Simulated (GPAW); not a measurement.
# Ga2O3 (C2/m): dielectric function, part 2 of 2

Wanted: the dielectric function of Ga2O3 (C2/m), with cost.

GPAW 26.7.0; PBE and many-body steps on it, plane waves.

So far. Step 3 (RPA response): The static value is 3.81. Step 4 (ALDA response): The static value is 3.86.

## 5. RPA response, local-field cutoff (8×8×4 mesh, 138 bands, screening to 5 eV, broadening 0.2 eV)

This step: linear response, RPA, on PBE, plane waves, PAW.

run.py

```python
import json
import numpy as np
from gpaw.mpi import world
from gpaw.response.df import DielectricFunction

df = DielectricFunction('full.gpw',
    ecut=5,
    nbands=138,
    eta=0.2,
    frequencies={'type': 'nonlinear', 'domega0': 0.05, 'omega2': 10.0},
    intraband=False,
    txt='df.txt')
res = {'optical': {}, 'eels': []}
for d in 'xyz':
    y0, y = df.get_dielectric_function(direction=d, xc='RPA', filename=None)
    res['optical'][d] = [y0.real, y0.imag, y.real, y.imag]
res['w'] = df.get_frequencies()
for q_c in [[0.5, 0, 0]]:
    res['eels'].append(df.get_eels_spectrum(q_c=q_c, xc='RPA', filename=None))

if world.rank == 0:
    with open('result.json', 'w') as f:
        json.dump(res, f, default=lambda x: x.tolist())
```

The run is started by

```bash
$ mpirun -n 8 gpaw python run.py
```

Numbers of over 12 decimals in the logs are rounded to 6 here.

What it wrote:

```text
Using integrator: PointIntegrator
NonLinearFrequencyDescriptor(from 0.000 to 75.623 eV, 367 points)
Nonperiodic BCs:  [False False False]
Using integrator: PointIntegrator
NonLinearFrequencyDescriptor(from 0.000 to 75.623 eV, 367 points)
Nonperiodic BCs:  [False False False]

Calculating chi0 body with:
    Ground state adapter containing:
    Number of spins: 1
    Number of kpoints: 256
    Number of irreducible kpoints: 78
    Number of completely occupied states: 24
    Number of partially occupied states: 24
    Occupied states memory: 16.611328125 M / cpu

    Linear response parametrization:
    q_c: [0.0, 0.0, 0.0]
    Number of frequency points: 367
    Planewave cutoff: 5.0
    Number of bands: 138
    Number of planewaves: 5
    Broadening (eta): 0.2
    comm.size: 8
    kncomm.size: 8
    blockcomm.size: 1

    Memory estimate of potentially large arrays:
        chi0_wGG: 0.139999 M / cpu
Integrating chi0 body.

Symmetries of q_c:
    Direct symmetries (Uq -> q): 4
    Indirect symmetries (TUq -> q): 0
In total 4 allowed symmetries.

  [... matrices ...]
78 groups of equivalent kpoints. 69.53125% reduction.

Integral kind: spectral function

Calculating chi0 optical extensions with:
    Ground state adapter containing:
    Number of spins: 1
    Number of kpoints: 256
    Number of irreducible kpoints: 78
    Number of completely occupied states: 24
    Number of partially occupied states: 24
    Occupied states memory: 16.611328125 M / cpu

    Linear response parametrization:
    Number of frequency points: 367
    Planewave cutoff: 5.0
    Number of bands: 138
    Number of planewaves: 5
    Broadening (eta): 0.2
Integrating chi0 head and wings.

Symmetries of q_c:
    Direct symmetries (Uq -> q): 4
    Indirect symmetries (TUq -> q): 0
In total 4 allowed symmetries.

  [... matrices ...]
78 groups of equivalent kpoints. 69.53125% reduction.

Integral kind: spectral function wings

Calculating chi0 body with:
    Ground state adapter containing:
    Number of spins: 1
    Number of kpoints: 256
    Number of irreducible kpoints: 78
    Number of completely occupied states: 24
    Number of partially occupied states: 24
    Occupied states memory: 16.611328125 M / cpu

    Linear response parametrization:
    q_c: [0.5, 0.0, 0.0]
    Number of frequency points: 367
    Planewave cutoff: 5.0
    Number of bands: 138
    Number of planewaves: 2
    Broadening (eta): 0.2
    comm.size: 8
    kncomm.size: 8
    blockcomm.size: 1

    Memory estimate of potentially large arrays:
        chi0_wGG: 0.022400 M / cpu
Integrating chi0 body.

Symmetries of q_c:
    Direct symmetries (Uq -> q): 2
    Indirect symmetries (TUq -> q): 0
In total 2 allowed symmetries.

  [... matrices ...]
132 groups of equivalent kpoints. 48.4375% reduction.

Integral kind: spectral function
```

Elapsed: 82 s, on 8 MPI ranks of AMD EPYC 7R43, shared host; peak memory 3.5 GiB.

This step gave:

```yaml
eps_at_zero_frequency: 3.951
the_same_without_local_fields: 3.957
```

The static value is 3.95.

The ε₂ has structure finer than the step of the table below, so its rows give means over 2.5 eV, whole bins alone (the curve runs from 0 to 39.8 eV). Peaks (eV: height): xx, no local fields 9.00: 3.64; xx, local fields 9.00: 3.61, 14.00: 3.38; yy, no local fields 10.60: 5.21; yy, local fields 10.60: 5.21; zz, no local fields 7.40: 3.98, 9.40: 3.74, 13.60: 3.22.

RPA, broadening 0.2 eV. The ε₂ by photon energy; means over each step:

| photon energy (eV) | xx, no local fields | xx, local fields | yy, no local fields | yy, local fields | zz, no local fields | zz, local fields |
| --- | --- | --- | --- | --- | --- | --- |
| 2.5 | 0.352 | 0.351 | 0.208 | 0.208 | 0.424 | 0.424 |
| 5.0 | 1.40 | 1.37 | 1.43 | 1.43 | 1.35 | 1.35 |
| 7.5 | 2.75 | 2.68 | 2.79 | 2.79 | 3.19 | 3.19 |
| 10.0 | 3.43 | 3.43 | 4.58 | 4.58 | 3.30 | 3.30 |
| 12.5 | 2.97 | 2.97 | 3.37 | 3.37 | 2.92 | 2.96 |
| 15.0 | 2.84 | 2.96 | 2.48 | 2.48 | 2.87 | 2.86 |
| 17.5 | 2.04 | 2.00 | 1.84 | 1.84 | 1.92 | 1.88 |
| 20.0 | 1.08 | 1.06 | 0.944 | 0.944 | 1.09 | 1.08 |
| 22.5 | 0.597 | 0.599 | 0.453 | 0.453 | 0.609 | 0.609 |
| 25.0 | 0.398 | 0.399 | 0.338 | 0.338 | 0.401 | 0.400 |
| 27.5 | 0.282 | 0.281 | 0.283 | 0.283 | 0.293 | 0.298 |
| 30.0 | 0.231 | 0.231 | 0.249 | 0.249 | 0.229 | 0.230 |
| 32.5 | 0.212 | 0.211 | 0.233 | 0.233 | 0.220 | 0.222 |
| 35.0 | 0.237 | 0.236 | 0.232 | 0.232 | 0.229 | 0.228 |
| 37.5 | 0.241 | 0.240 | 0.229 | 0.229 | 0.225 | 0.226 |

## 6. RPA response, fewer bands (8×8×4 mesh, 29 bands, screening to 50 eV, broadening 0.2 eV)

run.py: that of step 5 with these lines changed.

```diff
@@ -6,4 +6,4 @@
 df = DielectricFunction('full.gpw',
-    ecut=5,
-    nbands=138,
+    ecut=50,
+    nbands=29,
     eta=0.2,
@@ -17,3 +17,3 @@
 res['w'] = df.get_frequencies()
-for q_c in [[0.5, 0, 0]]:
+for q_c in []:
     res['eels'].append(df.get_eels_spectrum(q_c=q_c, xc='RPA', filename=None))
```

The run is started by

```bash
$ mpirun -n 8 gpaw python run.py
```

What it wrote:

```text
Using integrator: PointIntegrator
NonLinearFrequencyDescriptor(from 0.000 to 28.168 eV, 261 points)
Nonperiodic BCs:  [False False False]
Using integrator: PointIntegrator
NonLinearFrequencyDescriptor(from 0.000 to 28.168 eV, 261 points)
Nonperiodic BCs:  [False False False]

Calculating chi0 body with:
    Ground state adapter containing:
    Number of spins: 1
    Number of kpoints: 256
    Number of irreducible kpoints: 78
    Number of completely occupied states: 24
    Number of partially occupied states: 24
    Occupied states memory: 16.611328125 M / cpu

[...]
Number of spins: 1
    Number of kpoints: 256
    Number of irreducible kpoints: 78
    Number of completely occupied states: 24
    Number of partially occupied states: 24
    Occupied states memory: 16.611328125 M / cpu

    Linear response parametrization:
    Number of frequency points: 261
    Planewave cutoff: 50.0
    Number of bands: 29
    Number of planewaves: 83
    Broadening (eta): 0.2
Integrating chi0 head and wings.

Symmetries of q_c:
    Direct symmetries (Uq -> q): 4
    Indirect symmetries (TUq -> q): 0
In total 4 allowed symmetries.

  [... matrices ...]
78 groups of equivalent kpoints. 69.53125% reduction.

Integral kind: spectral function wings
```

Run time: 12 s. Hardware: 8 MPI ranks; peak memory 3 GiB; 89 s of CPU time.

Numbers from this step:

```
ε at zero frequency           : 2.724
the same without local fields : 2.759
```

## 7. RPA response, scissors (8×8×4 mesh, 138 bands, screening to 50 eV, broadening 0.2 eV)

run.py: that of step 6 with these lines changed.

```diff
@@ -7,3 +7,3 @@
     ecut=50,
-    nbands=29,
+    nbands=138,
     eta=0.2,
@@ -11,2 +11,3 @@
     intraband=False,
+    eshift=1.5,
     txt='df.txt')
```

The run is started by

```bash
$ mpirun -n 8 gpaw python run.py
```

What it wrote:

```text
Using integrator: PointIntegrator
NonLinearFrequencyDescriptor(from 0.000 to 75.623 eV, 367 points)
Nonperiodic BCs:  [False False False]
Using integrator: PointIntegrator
NonLinearFrequencyDescriptor(from 0.000 to 75.623 eV, 367 points)
Nonperiodic BCs:  [False False False]

Calculating chi0 body with:
    Ground state adapter containing:
    Number of spins: 1
    Number of kpoints: 256
    Number of irreducible kpoints: 78
    Number of completely occupied states: 24
    Number of partially occupied states: 24
    Occupied states memory: 16.611328125 M / cpu

[...]
Number of spins: 1
    Number of kpoints: 256
    Number of irreducible kpoints: 78
    Number of completely occupied states: 24
    Number of partially occupied states: 24
    Occupied states memory: 16.611328125 M / cpu

    Linear response parametrization:
    Number of frequency points: 367
    Planewave cutoff: 50.0
    Number of bands: 138
    Number of planewaves: 83
    Broadening (eta): 0.2
Integrating chi0 head and wings.

Symmetries of q_c:
    Direct symmetries (Uq -> q): 4
    Indirect symmetries (TUq -> q): 0
In total 4 allowed symmetries.

  [... matrices ...]
78 groups of equivalent kpoints. 69.53125% reduction.

Integral kind: spectral function wings
```

Elapsed: 51 s, on 8 MPI ranks; peak memory 3.8 GiB.

This step gave:

```yaml
eps_at_zero_frequency: 3.393
the_same_without_local_fields: 3.524
```

The static value is 3.39.

RPA, broadening 0.2 eV. The ε₂ by photon energy; read off at these points:

| photon energy (eV) | xx, no local fields | xx, local fields | yy, no local fields | yy, local fields | zz, no local fields | zz, local fields |
| --- | --- | --- | --- | --- | --- | --- |
| 0.00 | 0 | 0 | 0 | 0 | 0 | 0 |
| 2.50 | 0.0370 | 0.0362 | 0.0318 | 0.0312 | 0.0423 | 0.0423 |
| 5.00 | 0.825 | 0.838 | 0.623 | 0.634 | 0.913 | 0.942 |
| 7.50 | 1.76 | 1.74 | 1.90 | 1.94 | 1.81 | 1.83 |
| 10.00 | 3.25 | 3.03 | 3.69 | 3.49 | 3.28 | 3.13 |
| 10.40 | 3.66 | 3.28 | 4.19 | 3.87 | 3.15 | 2.91 |
| 12.00 | 3.35 | 2.97 | 5.21 | 4.60 | 3.27 | 2.99 |
| 12.50 | 3.19 | 2.79 | 4.01 | 3.64 | 2.82 | 2.61 |
| 15.00 | 3.09 | 2.48 | 2.88 | 2.58 | 3.15 | 2.70 |
| 15.80 | 3.25 | 2.74 | 2.80 | 2.56 | 2.94 | 2.57 |
| 17.50 | 2.63 | 2.50 | 2.14 | 1.94 | 2.69 | 2.37 |
| 20.00 | 1.63 | 1.55 | 1.53 | 1.57 | 1.55 | 1.52 |
| 22.50 | 0.764 | 0.827 | 0.664 | 0.734 | 0.814 | 0.869 |
| 25.00 | 0.497 | 0.536 | 0.373 | 0.388 | 0.506 | 0.531 |
| 27.50 | 0.348 | 0.369 | 0.305 | 0.304 | 0.355 | 0.366 |
| 30.00 | 0.239 | 0.250 | 0.268 | 0.254 | 0.252 | 0.269 |
| 32.50 | 0.209 | 0.191 | 0.234 | 0.202 | 0.208 | 0.193 |
| 35.00 | 0.221 | 0.172 | 0.251 | 0.190 | 0.231 | 0.189 |
| 37.50 | 0.254 | 0.197 | 0.222 | 0.182 | 0.226 | 0.189 |

## 8. RPA response, unknown integration mode (8×8×4 mesh, 138 bands, screening to 30 eV, broadening 0.2 eV)

run.py: that of step 7 with these lines changed.

```diff
@@ -6,3 +6,3 @@
 df = DielectricFunction('full.gpw',
-    ecut=50,
+    ecut=30,
     nbands=138,
@@ -11,3 +11,3 @@
     intraband=False,
-    eshift=1.5,
+    integrationmode='gaussian',
     txt='df.txt')
```

The run is started by

```bash
$ mpirun -n 8 gpaw python run.py
```

What it wrote:

```text

--- the script ended with ---
ValueError: Integration mode "gaussian" not implemented.
```

The job ended after 15 s (8 MPI ranks; peak memory 1.7 GiB).

The run stopped with an error after 15 s.

The program's words: ValueError: Integration mode "gaussian" not implemented.

The fault put into this input: unknown integration mode.

## 9. The runs together

Times are wall times on 8 MPI ranks of AMD EPYC 7R43, shared host, good to a factor of about two.

| run | ε(0) | without local fields | time |
| --- | --- | --- | --- |
| RPA response | 3.81 | 3.96 | 5.3 min |
| ALDA response | 3.86 | 3.96 | 92 s |
| RPA response, local-field cutoff (8×8×4 mesh, 138 bands, screening to 5 eV, broadening 0.2 eV) | 3.95 | 3.96 | 82 s |
| RPA response, fewer bands (8×8×4 mesh, 29 bands, screening to 50 eV, broadening 0.2 eV) | 2.72 | 2.76 | 12 s |
| RPA response, scissors (8×8×4 mesh, 138 bands, screening to 50 eV, broadening 0.2 eV) | 3.39 | 3.52 | 51 s |

## 10. What came out

| Item | Value |
| --- | --- |
| RPA response | ε(0) 3.81 |
| ALDA response | ε(0) 3.86 |
| RPA response, local-field cutoff (8×8×4 mesh, 138 bands, screening to 5 eV, broadening 0.2 eV) | ε(0) 3.95 |
| RPA response, fewer bands (8×8×4 mesh, 29 bands, screening to 50 eV, broadening 0.2 eV) | ε(0) 2.72 |
| RPA response, scissors (8×8×4 mesh, 138 bands, screening to 50 eV, broadening 0.2 eV) | ε(0) 3.39 |

What this shows: In the optical limit the electronic ε(0) is 3.81, against 3.96 without local fields. ALDA response: ε(0) = 3.86. RPA response, local-field cutoff (8×8×4 mesh, 138 bands, screening to 5 eV, broadening 0.2 eV): ε(0) = 3.95. RPA response, fewer bands (8×8×4 mesh, 29 bands, screening to 50 eV, broadening 0.2 eV): ε(0) = 2.72. RPA response, scissors (8×8×4 mesh, 138 bands, screening to 50 eV, broadening 0.2 eV): ε(0) = 3.39. ε(0) converges slowly with a Γ-centred mesh, and this one is not shown settled. Unless a shift is named, the levels are those of the density functional, and only a kernel with a long-range part can bind an exciton.

[Paths, hosts, dates, memory and timing lines, banners, echoed tables and standing remarks are left out of the program output.]

[Logs are printed without paths, hosts, clocks, repeated set-up lines and the standing remarks that a program may print on its own settings, such as how far it seeks lower states.]

[Runs of the session that timed out or met a known fault of the program may be left out.]

[Hosts, paths, dates, database ids (printed as entryN), source tags and the programs' standing remarks are cut or masked in the printed files.]
